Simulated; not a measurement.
# Sensitivity of the G0W0 gap of H2CClF (P2_1)

A base run on H2CClF (P2_1), then changed inputs.

Method: G0W0 on PBE, plane waves, PAW; PAW set soft_1.

## 1. Starting point

It takes space group P2_1 (No. 4, monoclinic). The conventional cell has a = 5.021 Å, b = 4.148 Å, c = 6.768 Å, α = 90.00°, β = 108.21°, γ = 90.00°. Nearest to H lie 1 C at 1.09 Å. Nearest to C lie 2 H at 1.09 Å and 1 F at 1.38 Å and 1 Cl at 1.79 Å. Cl has 1 C at 1.79 Å nearest. Nearest to F lie 1 C at 1.38 Å. Farther neighbours and most contacts between anions are not listed.

Geometry: measured cell, ions relaxed with PBE. The runs that relaxed it are not among those shown.

## 2. The base run: 2×4×2 mesh, 303 empty bands, screening to 100 eV, PAW set soft_1 files

G0W0 replaces the xc potential by the self-energy, built once from these orbitals. Only a window of levels is corrected, while the sums run over the empty bands that the input names. This step takes PAW set soft_1 files.

File input.yaml:

```yaml
crystal:
  lattice:
    - [5.0206, 0.0, 0.0]
    - [0.0, 4.1477, 0.0]
    - [-2.1143188253, 0.0, 6.4288463713]
  atoms:
    - { symbol: H, position: [0.2852960594, 0.3914791351, 0.1553943381] }
    - { symbol: H, position: [0.7147039406, 0.8914791351, 0.8446056619] }
    - { symbol: H, position: [0.5707653094, 0.1078566959, 0.2708502709] }
    - { symbol: H, position: [0.4292346906, 0.6078566959, 0.7291497291] }
    - { symbol: C, position: [0.3460283809, 0.1408088981, 0.1943138297] }
    - { symbol: C, position: [0.6539716191, 0.6408088981, 0.8056861703] }
    - { symbol: Cl, position: [0.1663619786, 0.0024810456, 0.3682784982] }
    - { symbol: Cl, position: [0.8336380214, 0.5024810456, 0.6317215018] }
    - { symbol: F, position: [0.264389849, 0.9578742253, 0.0148699962] }
    - { symbol: F, position: [0.735610151, 0.4578742253, 0.9851300038] }
kpoints:
  mp_grid: { grid: [2, 4, 2] }
hamiltonian:
  xc: pbe
  pseudopotentials: { kind: paw, paw: { folder: soft_1 } }
scf:
  occupations: { method: fixed }
gw:
  n_empty_bands: 303
  ecut_chi: 100
  qp_bands: [v3, c3]
  qp_kpoints: band_edges
  screening: { model: contour_deformation }
```

Command:

```
> dft run input.yaml --threads 2 --pin off --max-ram 92160MiB --backend cuda --events-out ev --progress --plain --runs-dir out --devices 1 --max-vram 13GiB
```

Numbers of over 12 decimals in the logs are rounded to 6 here.

The program printed:

```text
GPUs: using 1 of 1 available (devices: 1).
Engine: dft, x86_64-unknown-linux-gnu
Pseudopotentials: kind: paw
Pseudopotential: H, paw, valence charge 1, recommended cutoff 420 eV (normal), soft_1/H.paw
Pseudopotential: C, paw, valence charge 4, recommended cutoff 420 eV (normal), soft_1/C.paw
Pseudopotential: Cl, paw, valence charge 7, recommended cutoff 420 eV (normal), soft_1/Cl.paw
Pseudopotential: F, paw, valence charge 7, recommended cutoff 420 eV (normal), soft_1/F.paw
Functional definition: PBE
  parameter kappa = 0.804
  parameter beta = 0.066725
  exchange = pbe_x(kappa = kappa, mu = beta*pi^2/3)
  correlation = pbe_c(beta = beta)
device memory: the entry about to start is reckoned to put 1.0 GiB on a device that reports 51.7 GiB free (of which the cap on the GPU budget leaves the run 13.0 GiB)
GPU FFT provider: cuFFT
GPU libraries: cuBLAS 13.8.2, cuFFT 12.4.0, cuSOLVER 12.3.4
Crystal: 10 atoms, lattice volume = 133.874 Å³
Basis set: ecut = 420 eV, 2603 PW (Γ)
Bands: 30, of which v1, the nominal top of the filled ones, is band 20 counted from 1 (19 counted from 0)
Symmetry: 2 space group operations
Space group: P21 (ITA 4), of the structure as read, at distance tolerance 5.1e-5 Å
k-points: 12 of 16 (time reversal used)
Non-local potential: H, projectors of the file, l = 0: 2, l = 1: 1
Non-local potential: C, projectors of the file, l = 0: 2, l = 1: 2, l = 2: 1
Non-local potential: Cl, projectors of the file, l = 0: 2, l = 1: 2, l = 2: 1
Non-local potential: F, projectors of the file, l = 0: 2, l = 1: 2, l = 2: 1
PAW form: soft (Blöchl's): semilocal exchange-correlation on the pseudo side does not see the compensation charge
PAW one-centre angular grid: H, 110 points (default); XC on 64 Gauss nodes
PAW one-centre angular grid: C, 110 points (default); XC on 64 Gauss nodes
PAW one-centre angular grid: Cl, 110 points (default); XC on 64 Gauss nodes
PAW one-centre angular grid: F, 110 points (default); XC on 64 Gauss nodes
Initial density: superposition of atomic densities (chi_scale 0.1, normalization cell, long waves kept (reshape's long-wave potential 0.59 eV rms))
Initial wavefunctions: pseudopotential atomic-orbital guess
GPU buffer pool allocated for 51840 grid points (all kernels)
GPU transforms: local potential and band sums: pruned to the plane-wave sphere, on 36×27×45
Functional: x = pbe(κ = 0.804, μ = 0.219515), c = pbe(β = 0.066725)
SCF iter   1: F=—  HF=-4347.519654 eV  |F-HF|=—  |Δ(HF+E_count)|=         —  Δρ=1.23e-1  dr2=1.88e1  ethr=3.10e-3  ⟨swp⟩=5.0  Hψ=1531  notcnv=0  defer=95
preconditioner: auto → Resta (q_TF=auto, 2.231 Å⁻¹)  ε∞=3.0  [insulator: Δε(μ)=4.340 eV  Ē_g=13.527 eV  n_scr=26 (ndim 8)  ℏωp=19.3 eV  f_vac=0.036  ε∞_Penn≈3.0]
[...]
NSCF: frozen V_eff on 1 k-points
SCF converged after 9 iterations
Free energy (F): -4341.607932 eV
Harris-Foulkes:  -4341.607932 eV  (|F-HF|=2.15e-8)
Internal energy: -4341.607932 eV  (E = F + TS)
E sigma→0 (E₀):  -4341.607932 eV
Fermi energy:    -0.643257 eV
--- Per-component energies (eV) ---
  E_band       = -302.523902
  E_kinetic    = 926.890267
  E_local      = -2731.495691  (includes V_loc(G=0)·N_el)
  E_nonlocal   = 286.047719
  E_hartree    = 986.859867
  E_xc         = -495.776876
  E_vxc        = -588.382539  (∫ρ·V_xc dr)
  E_paw        = -1929.952272  (= ΣΔE_a)
  E_vpaw       = -169.301583  (= ΣTr[D̂ρ^β])
  E_aug_tail   = -0.002855  (compensation charges beyond the density's cutoff)
  E_ewald      = -1384.178092
  E_smearing   = -0.000000  (= −TS)
  E_closure    = 0.000000  (closes the sum)
  Σ components = -4341.607932   (vs F -4341.607932, Δ=0.00e0)
--- Band table (eV; the first three rows and the last of 12) ---
  k-point 0: bands = [... 16 lower, -1.4061, -1.3806, -1.3600, -0.8927, 5.7080, 5.9461, 6.4454, 7.5728, ... 6 higher]
  k-point 1: bands = [... 16 lower, -1.5466, -1.2672, -1.2529, -0.9252, 5.7787, 5.8058, 6.6974, 7.0105, ... 6 higher]
  k-point 2: bands = [... 16 lower, -1.4799, -1.4195, -1.2305, -0.8753, 5.6680, 5.9639, 6.7683, 7.6531, ... 6 higher]
  k-point 11: bands = [... 16 lower, -1.4152, -1.4152, -0.6492, -0.6492, 5.8875, 5.8875, 7.1797, 7.1797, ... 6 higher]
--- G₀W₀: contour deformation, 5 samples at zero and on the imaginary axis and 1 off it, 16 q-points, 303 empty bands' worth ---
  eigenvalues of the whole cell's RPA ε∞ on this k-mesh (on a slab, of 1 + 4πα/V) = 2.0172, 2.0273, 2.3733; static W/v taken at q = 0 is 0.462516
  bands read: the sum over 323 bands ends inside a degenerate multiplet in 4 slots, whose members it reads at an even weight; the widest, k=4: bands 323 to 324 (counted from 1) at 1/2 each
  gw.qp_kpoints: band_edges: 12 of 12 stored k-points solved, in 1 pass; an edge of the gap read off the rows below is read off those points alone
    ik  band        ε_KS         Σx   Σc(E_QP)       V_xc       Z   E_QP_lin       E_QP  E_QP is
     0    18     -1.3806   -21.8595     2.8435   -16.9521  0.8108    -3.4901    -3.4445  root
     0    19     -1.3600   -20.8088     2.6950   -15.9887  0.8123    -3.5353    -3.4851  root
     0    20     -0.8927   -21.1926     2.5898   -16.5461  0.8157    -2.9919    -2.9494  root
     0    21      5.7080    -8.7262    -3.7010   -14.4294  0.8366     7.7423     7.7103  root
     0    22      5.9461    -8.8679    -3.7865   -14.6990  0.8338     8.0258     7.9906  root
     0    23      6.4454    -5.9888    -3.3840   -10.7007  0.8595     7.7857     7.7733  root
     1    18     -1.2672   -21.5176     2.7502   -16.6669  0.8143    -3.4138    -3.3677  root
     1    19     -1.2529   -20.8134     2.6722   -16.0130  0.8133    -3.4306    -3.3811  root
[...]
11    20     -0.6492   -21.9100     2.7203   -17.1229  0.8181    -2.7571    -2.7159  root
    11    21      5.8875    -9.3124    -3.8298   -15.2563  0.8321     8.0392     8.0015  root
    11    22      5.8875    -9.3124    -3.8298   -15.2563  0.8321     8.0392     8.0015  root
    11    23      7.1797    -7.0181    -3.6640   -12.4385  0.8496     8.9608     8.9360  root
```

Wall time 18 s (1 × NVIDIA H100 80GB HBM3 (shared by 6 runs) with 2 threads of AMD EPYC 7R13 (Zen 3), shared host); peak memory 1.4 GiB.

Numbers from this step:

* bands summed: 323
* RPA ε∞ on this mesh (eigenvalues): 2.017, 2.027, 2.373
* plane waves in the screening matrix: 309
* q-points in the mesh: 16
* G0W0 gap on the mesh: 10.00 eV
* k of the valence top: -0.5, -0.5, 0
* k of the conduction bottom: -0.5, 0, 0
* starting gap on the mesh: 5.994 eV
* Z at the valence top: 0.8179
* Z at the conduction bottom: 0.8375
* least direct G0W0 gap on the computed points: 10.05 eV

The gap on the mesh goes from 5.99 eV to 10.00 eV, a correction of +4.01 eV. Between the two edge states, bare exchange in place of the xc potential would open the gap by 10.48 eV, and correlation takes back 6.48 eV.

## 3. Variant: guard bands

Edit input.yaml of step 2 so:

```diff
@@ -24,4 +24,4 @@
 gw:
-  n_empty_bands: 303
-  ecut_chi: 100
+  n_empty_bands: 217
+  ecut_chi: 80
   qp_bands: [v3, c3]
@@ -29 +29,2 @@
   screening: { model: contour_deformation }
+  n_guard_bands: 0
```

The program printed:

```text
GPUs: using 1 of 1 available (devices: 1).
[...]
GPU FFT provider: cuFFT
GPU libraries: cuBLAS 13.8.2, cuFFT 12.4.0, cuSOLVER 12.3.4
Crystal: 10 atoms, lattice volume = 133.874 Å³
Basis set: ecut = 420 eV, 2603 PW (Γ)
Bands: 30, of which v1, the nominal top of the filled ones, is band 20 counted from 1 (19 counted from 0)
[... 1 set-up line as in the run before ...]
[...]
k-points: 12 of 16 (time reversal used)
[...]
GPU buffer pool allocated for 51840 grid points (all kernels)
[...]
SCF iter   1: F=—  HF=-4347.519654 eV  |F-HF|=—  |Δ(HF+E_count)|=         —  Δρ=1.23e-1  dr2=1.88e1  ethr=3.10e-3  ⟨swp⟩=5.0  Hψ=1531  notcnv=0  defer=95
[...]
SCF iter   9: F=-4341.607932 eV  HF=-4341.607932 eV  |F-HF|=2.15e-8  |Δ(HF+E_count)|=   5.81e-7  Δρ=2.59e-6  dr2=1.09e-8  ethr=2.50e-10  ⟨swp⟩=12.8  Hψ=1916  notcnv=0
SCF 1 converged in 9 iterations: F = -4341.607932 eV  dr2 = 1.09e-8
[...]
NSCF: frozen V_eff on 12 k-points, pencils in batches of 32, up to order 120
[...]
NSCF: frozen V_eff on 12 k-points
G₀W₀ screening: q 1/12
[... further progress lines ...]
[...]
SCF converged after 9 iterations
Free energy (F): -4341.607932 eV
[...]
Internal energy: -4341.607932 eV  (E = F + TS)
E sigma→0 (E₀):  -4341.607932 eV
Fermi energy:    -0.643257 eV
[...]
--- Band table (eV; the first three rows and the last of 12) ---
  k-point 0: bands = [... 16 lower, -1.4061, -1.3806, -1.3600, -0.8927, 5.7080, 5.9461, 6.4454, 7.5728, ... 6 higher]
  k-point 1: bands = [... 16 lower, -1.5466, -1.2672, -1.2529, -0.9252, 5.7787, 5.8058, 6.6974, 7.0105, ... 6 higher]
  k-point 2: bands = [... 16 lower, -1.4799, -1.4195, -1.2305, -0.8753, 5.6680, 5.9639, 6.7683, 7.6531, ... 6 higher]
  k-point 11: bands = [... 16 lower, -1.4152, -1.4152, -0.6492, -0.6492, 5.8875, 5.8875, 7.1797, 7.1797, ... 6 higher]
[...]
0    18     -1.3806   -21.8595     2.9416   -16.9521  0.8128    -3.3873    -3.3464  root
     0    19     -1.3600   -20.8088     2.7992   -15.9887  0.8141    -3.4258    -3.3809  root
     0    20     -0.8927   -21.1926     2.7016   -16.5461  0.8177    -2.8753    -2.8377  root
     0    21      5.7080    -8.7262    -3.5978   -14.4294  0.8387     7.8493     7.8134  root
     0    22      5.9461    -8.8679    -3.6804   -14.6990  0.8360     8.1361     8.0967  root
     0    23      6.4454    -5.9888    -3.3279   -10.7007  0.8604     7.8429     7.8294  root
     1    18     -1.2672   -21.5176     2.8550   -16.6669  0.8164    -3.3041    -3.2629  root
     1    19     -1.2529   -20.8134     2.7804   -16.0130  0.8152    -3.3170    -3.2729  root
[...]
11    20     -0.6492   -21.9100     2.8341   -17.1229  0.8203    -2.6386    -2.6021  root
    11    21      5.8875    -9.3124    -3.7208   -15.2563  0.8344     8.1528     8.1106  root
    11    22      5.8875    -9.3124    -3.7208   -15.2563  0.8344     8.1528     8.1106  root
    11    23      7.1797    -7.0181    -3.5914   -12.4385  0.8507     9.0358     9.0086  root
```

Elapsed: 12 s, on 1 × NVIDIA H100 80GB HBM3 (shared by 6 runs) with 2 threads; peak memory 1.2 GiB; 13 s of CPU time.

The G0W0 gap on the mesh is 9.990 eV.

Against the base:

| setting | base | variant |
| --- | --- | --- |
| empty bands | 303 | 217 |
| screening cutoff (eV) | 100 | 80 |
| n guard bands | - | 0 |

| quantity | variant | base |
| --- | --- | --- |
| starting gap on the mesh | 5.994 | 5.994 |
| G0W0 gap on the mesh | 9.990 | 10.001 |
| least direct G0W0 gap on the computed points | 10.030 | 10.047 |
| Z at the valence top | 0.820 | 0.818 |
| Z at the conduction bottom | 0.840 | 0.837 |

## 4. Summary of results

* base: 10.00 eV, 18 s
* guard bands: 9.99 eV, 12 s

In words: Guard bands: the gap moves by −0.01 eV. The variant differs from the base in empty bands, screening cutoff and n guard bands together, so the change can't be laid to one of them. All runs here use a coarse mesh and modest cutoffs; they test settings and are not final values. The 2×4×2 mesh is coarse for this cell (its supercell is 10 Å along the shortest edge). The RPA ε∞ on it, from the PBE start, is 2.02, 2.03 and 2.37; such meshes misread the long-range screening, most where the gap is narrow.

[Paths, hosts, dates, memory and timing lines, banners, echoed tables and standing remarks are left out of the program output.]

[Logs are printed without paths, hosts, clocks, repeated set-up lines and the standing remarks that a program may print on its own settings, such as how far it seeks lower states.]

[Runs of the session that timed out or met a known fault of the program may be left out.]

[Cells called generated may have been cut or substituted from an entry of the Crystallography Open Database or the Materials Project.]

[Hosts, paths, dates, database ids (printed as entryN), source tags and the programs' standing remarks are cut or masked in the printed files.]
